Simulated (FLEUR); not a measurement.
# Calculated records

```xyz
8
Lattice="1.509 0.871 5.337 -1.509 0.871 5.337 0.000 -3.485 10.674" Properties=species:S:1:pos:R:3 pbc="T T T" subject="NaFeO2: parallel and opposed starts" method="PBE with U = 4.5 eV on Fe d; all-electron FLAPW, Dirac cores, scalar-relativistic bands" program="FLEUR MaX-R8.1" settings_of_one_run="kmax 4.38 1/bohr, gmax 13.1 1/bohr, muffin tin radii Na: 2.8, Fe: 2.42, O: 1.37 bohr, lmax Na: [10, 8], Fe: [10, 8], O: [6, 4], hist occupations, smearing width 0.05 eV, mixer Anderson, mixing 0.05, max iterations 120, stop 0.0001 me/bohr³, collinear spin, 10×10×5 k-mesh, double counting FLL, mesh matched on, starting moments 0 0 4 -4 0 0 0 0 μB" cost="5 runs, 51 min in all on 4 MPI ranks of Intel Xeon Platinum 8375C at 2.90GHz (Ice Lake), shared host (the runs of this entry)" notes="Only 5 starts were tried; other patterns of signs, canted and longer-period orders were not." lowest_state_found="antiferromagnetic (initial antiferro q=(0,0,1/2) +-)" largest_site_spin_moment="4.23 μB" next_finished_state="antiferromagnetic, 0.864 meV a seeded atom higher" spinless_run_over_the_lowest_under_a_u_no_clean_measure_of_the_moments="2606 meV a seeded atom"
Na    0.000    0.000    0.000
Na    0.000   -1.742    5.337
Fe    0.000    0.000    8.006
Fe    0.000   -1.742   13.343
O     0.000    0.000   12.251
O     0.000   -1.742   17.588
O     0.000    0.000    3.760
O     0.000   -1.742    9.097
```

[Logs and program files are shortened in this print: banners, set-up blocks, solver, clock and traceback lines can be left out without a mark of their own.]

[Logs are printed without paths, hosts, clocks, repeated set-up lines and the standing remarks that a program may print on its own settings, such as how far it seeks lower states.]

[Hosts, paths, dates, database ids (printed as entryN), source tags and the programs' standing remarks are cut or masked in the printed files.]

[Where a cell is said to come from a database of computed structures, the database is the Materials Project.]
